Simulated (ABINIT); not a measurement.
# MgO (P6_3mc): G0W0 with ABINIT, start to end, part 3 of 3

Wanted: ground state, empty states, screening and self-energy for MgO (P6_3mc).

ABINIT 10.8.3; LDA and many-body steps on it, plane waves. Known limits of the many-body steps: not at the basis limit; coarse k mesh.

So far. Step 4 (Empty states on the mesh, 3×3×4 mesh, 881 bands): On this mesh the gap is 3.379 eV. Step 5 (Screening, 3×3×4 mesh, 606 bands, screening to 390.5 eV): Local fields lower ε∞ by 8 %. On a Γ-centred mesh this coarse the value itself is usually too large, while a short band sum pulls it down.

**6. Self-energy, 3×3×4 mesh, 606 bands, screening to 390.5 eV**

The self-energy is evaluated for the states that the input lists, and the levels follow from it, in one-shot runs by the linearised quasiparticle equation.

This step: G0W0 on LDA, plane waves, norm-conserving pseudopotentials.

File run.abi:

```
acell 3*1.0 Angstrom
rprim 
  3.307786986490 0.000000000027 0.000000000000
  -1.653893493269 2.864627560595 0.000000000000
  0.000000000000 0.000000000000 4.982881670000
ntypat 2
znucl 12 8
natom 4
typat 1 1 2 2
xred 
  0.333333333333 0.666666666667 0.002159740000
  0.666666666667 0.333333333333 0.502159740000
  0.333333333333 0.666666666667 0.402440260000
  0.666666666667 0.333333333333 0.902440260000
pp_dirpath "pseudos"
pseudos "Mg.upf, O.upf"
ecut 38
ngkpt 3 3 4
nshiftk 1
shiftk 0 0 0
kptopt 1
chksymbreak 0
istwfk *1
occopt 1
irdwfk 1
optdriver 4
nband 606
gwcalctyp 0
ecutsigx 38
symsigma 1
nkptgw 2
kptgw 
  0.0000000000 0.0000000000 0.0000000000
  0.0000000000 0.0000000000 0.5000000000
bdgw 
  14 18
  13 18
ecuteps 14.35
irdscr 1
ppmodel 1
indata_prefix "in"
outdata_prefix "out"
tmpdata_prefix "tmp"
```

Run with:

```sh
OMP_NUM_THREADS=1 mpirun -n 4 abinit run.abi > log
```

Numbers of over 12 decimals in the logs are rounded to 6 here.

The program printed:

```text
.Version 10.8.3 of ABINIT. v10.8.2 released Aug 2026.

 Symmetries : space group P6_3 m c (#186); Bravais hP (primitive hexag.)
[... echo of the input left out ...]
== DATASET  1 ==================================================================
-   mpi_nproc: 4, omp_nthreads: 1 (-1 if OMP is not activated)

--- !DatasetInfo
iteration_state: {dtset: 1, }
dimensions: {natom: 4, nkpt: 9, mband: 606, nsppol: 1, nspinor: 1, nspden: 1, mpw: 3588, }
cutoff_energies: {ecut:  38.0, pawecutdg:  -1.0, }
electrons: {nelect:   3.20000000E+01, charge:   0.00000000E+00, occopt:   1.00000000E+00, tsmear:   1.00000000E-02, }

 SIGMA: Calculation of the GW corrections

 Based on a program developped by R.W. Godby, V. Olevano, G. Onida, and L. Reining.
 Incorporated in ABINIT by V. Olevano, G.-M. Rignanese, and M. Torrent.
.Using double precision arithmetic ; gwpc =  8

[... cell and pseudopotentials left out ...]
--------------------------------------------------------------------------------

 ==== K-mesh for the wavefunctions ====
 Number of points in the irreducible wedge :     9
[... list of points left out ...]
 Together with 12 symmetry operations and time-reversal symmetry
 yields    36 points in the full Brillouin Zone.

 ==== Q-mesh for screening function ====
 Number of points in the irreducible wedge :     9
[... list of points left out ...]
 Together with 12 symmetry operations and time-reversal symmetry
 yields    36 points in the full Brillouin Zone.

 vcoul_init : cutoff-mode = AUXILIARY_FUNCTION
 q-points for optical limit:   1
     1)      0.000010    0.000020    0.000030
 setmesh: FFT mesh size selected  =    32x   32x   54
          total number of points  =        55296

 Number of electrons calculated from density =   32.0000; Expected =   32.0000
 average of density, n =  0.100431
 r_s =    1.3346
 omega_plasma =   30.5696 [eV]

 === KS Band Gaps ===
  >>>> For spin  1
   Minimum direct gap =   3.3793 [eV], located at k-point      :   0.0000  0.0000  0.0000
   Fundamental gap    =   3.3793 [eV], Top of valence bands at :   0.0000  0.0000  0.0000
                                       Bottom of conduction at :   0.0000  0.0000  0.0000
 SIGMA fundamental parameters:
 PLASMON POLE MODEL  1
 number of plane-waves for SigmaX                 3549
 number of plane-waves for SigmaC and W            845
 number of plane-waves for wavefunctions          3549
 number of bands                                   606
 number of independent spin polarizations            1
 number of spinorial components                      1
 number of k-points in IBZ                           9
 number of q-points in IBZ                           9
 number of symmetry operations                      12
 number of k-points in BZ                           36
 number of q-points in BZ                           36
 number of frequencies for dSigma/dE                 9
 frequency step for dSigma/dE [eV]                0.25
 number of omega for Sigma on real axis              0
 max omega for Sigma on real axis  [eV]           0.00
 zcut for avoiding poles [eV]                     0.10

 EPSILON^-1 parameters (SCR file):
 dimension of the eps^-1 matrix on file            845
 dimension of the eps^-1 matrix used               845
 number of plane-waves for wavefunctions          3549
 number of bands                                   606
 number of q-points in IBZ                           9
 number of frequencies                               2
 number of real frequencies                          1
 number of imag frequencies                          1

 matrix elements of self-energy operator (all in [eV])

 Perturbative Calculation

--- !SelfEnergy_ee
iteration_state: {dtset: 1, }
kpoint     : [   0.000,    0.000,    0.000, ]
spin       : 1
KS_gap     :    3.379
QP_gap     :    5.779
Delta_QP_KS:    2.400
data: !SigmaeeData |
     Band     E0 <VxcDFT>   SigX SigC(E0)      Z dSigC/dE  Sig(E)    E-E0       E
       14   1.542 -19.106 -24.535   3.554   0.788  -0.269 -20.584  -1.478   0.064
       15   1.542 -19.106 -24.535   3.554   0.788  -0.269 -20.584  -1.478   0.064
       16   1.988 -19.452 -24.498   3.334   0.790  -0.266 -20.804  -1.352   0.636
       17   5.367 -11.255  -6.887  -3.143   0.855  -0.170 -10.207   1.048   6.415
       18  10.323 -11.129  -5.519  -3.925   0.855  -0.170  -9.689   1.440  11.763

--- !SelfEnergy_ee
iteration_state: {dtset: 1, }
kpoint     : [   0.000,    0.000,    0.500, ]
spin       : 1
KS_gap     :    6.495
QP_gap     :    9.241
Delta_QP_KS:    2.746
data: !SigmaeeData |
     Band     E0 <VxcDFT>   SigX SigC(E0)      Z dSigC/dE  Sig(E)    E-E0       E
       13   1.365 -18.976 -24.465   3.589   0.788  -0.270 -20.472  -1.496  -0.131
       14   1.365 -18.976 -24.465   3.589   0.788  -0.270 -20.472  -1.496  -0.131
       15   1.365 -18.976 -24.465   3.589   0.788  -0.270 -20.472  -1.496  -0.131
       16   1.365 -18.976 -24.465   3.589   0.788  -0.270 -20.472  -1.496  -0.131
       17   7.860 -13.022  -8.208  -3.325   0.840  -0.191 -11.771   1.250   9.110
       18   7.860 -13.022  -8.208  -3.325   0.840  -0.191 -11.771   1.250   9.110

== END DATASET(S) ==============================================================
================================================================================

 -outvars: echo values of variables after computation  --------
           etotal      0.0000000000E+00
            nband         606
             nkpt           9
          spgroup         186
 [... the other variables as echoed above ...]

 Calculation completed.
```

Run time: 8.3 min. Hardware: 4 MPI ranks of Arm Neoverse V1, shared host; peak memory 5.8 GiB; 33 min of CPU time.

This step gave:

```yaml
g0w0_gap_on_the_points_computed: 5.779 eV
starting_gap_on_the_mesh: 3.379 eV
k_of_the_valence_top: 0, 0, 0
k_of_the_conduction_bottom: 0, 0, 0
z_at_the_valence_top: 0.79
z_at_the_conduction_bottom: 0.855
least_direct_g0w0_gap_on_the_computed_points: 5.779 eV
```

The gap on the mesh goes from 3.38 eV to 5.78 eV, a correction of +2.40 eV.

Limits: finite bands, cutoff and mesh; coarse k mesh. v1 is the top filled band, c1 the lowest empty one. The levels before and after the correction (eV, zero at the valence-band top of each column):

|  | conduction bottom | valence top |
| --- | --- | --- |
| Kohn-Sham | 3.38 | 0.00 |
| G0W0 | 5.78 | 0.00 |

|  | level | energy (eV) |
| --- | --- | --- |
| Kohn-Sham | Γ v3-v2 | -0.446 |
| Kohn-Sham | Γ v1 | 0.000 |
| Kohn-Sham | Γ c1 | 3.379 |
| Kohn-Sham | Γ c2 | 8.335 |
| G0W0 | Γ v3-v2 | -0.572 |
| G0W0 | Γ v1 | 0.000 |
| G0W0 | Γ c1 | 5.779 |
| G0W0 | Γ c2 | 11.127 |

**7. Where the time went**

Times are wall times on 4 MPI ranks of Arm Neoverse V1, shared host, good to a factor of about two.

| step | time | share | memory (GiB) |
| --- | --- | --- | --- |
| ground state | 18 s | 1 % | 0.31 |
| bands along the symmetry lines | 21 s | 1 % | 0.36 |
| empty states on the mesh | 1.9 min | 7 % | 3.1 |
| screening | 16 min | 59 % | 4.7 |
| self-energy | 8.3 min | 31 % | 5.8 |

**8. Outcome**

| Item | Value |
| --- | --- |
| LDA gap | 3.38 eV, direct |
| G0W0 gap on the mesh | 5.78 eV |
| GW settings | 3×3×4 mesh, 606 bands, screening to 390.5 eV, Godby-Needs plasmon pole |
| known limits | not at the basis limit; coarse k mesh |

G0W0 moves the gap on the mesh from 3.38 eV to 5.78 eV (+2.40 eV), with Z of 0.79 and 0.85 at the edges. Local fields lower the RPA ε∞ on this mesh from 3.34 to 3.08; a Γ-centred mesh this coarse tends to raise both, most where the direct gap is narrow, while a short band sum lowers them. Only 2 of the mesh's irreducible points were corrected, so a valley elsewhere could overtake. The dearest step here is «screening». Bands and cutoff are finite, so the gap is not at the basis limit. The miss can reach some tenths of an eV and take either sign; the mesh is an error of its own. In the G0W0 run levels were corrected at 2 k points alone, so a gap called «on the mesh» is the least over those, and an edge elsewhere would be missed. The 3×3×4 mesh is coarse for this cell, which bears on the long-range parts of exchange and screening.

[Paths, hosts, dates, memory and timing lines, banners, echoed tables and standing remarks are left out of the program output.]

[Logs are printed without paths, hosts, clocks, repeated set-up lines and the standing remarks that a program may print on its own settings, such as how far it seeks lower states.]

[Runs of the session that timed out or met a known fault of the program may be left out.]

[Hosts, paths, dates, database ids (printed as entryN), source tags and the programs' standing remarks are cut or masked in the printed files.]

[G0W0 gaps are taken among the corrected bands and points alone; a level outside them can change the order at an edge.]

[Where the unnamed code stands beside ABINIT at settings called matched, ABINIT's density can come from a denser mesh and the files from another edition; pairs whose starting gaps differed by over 0.03 eV were left out, so agreement reads better than it is.]
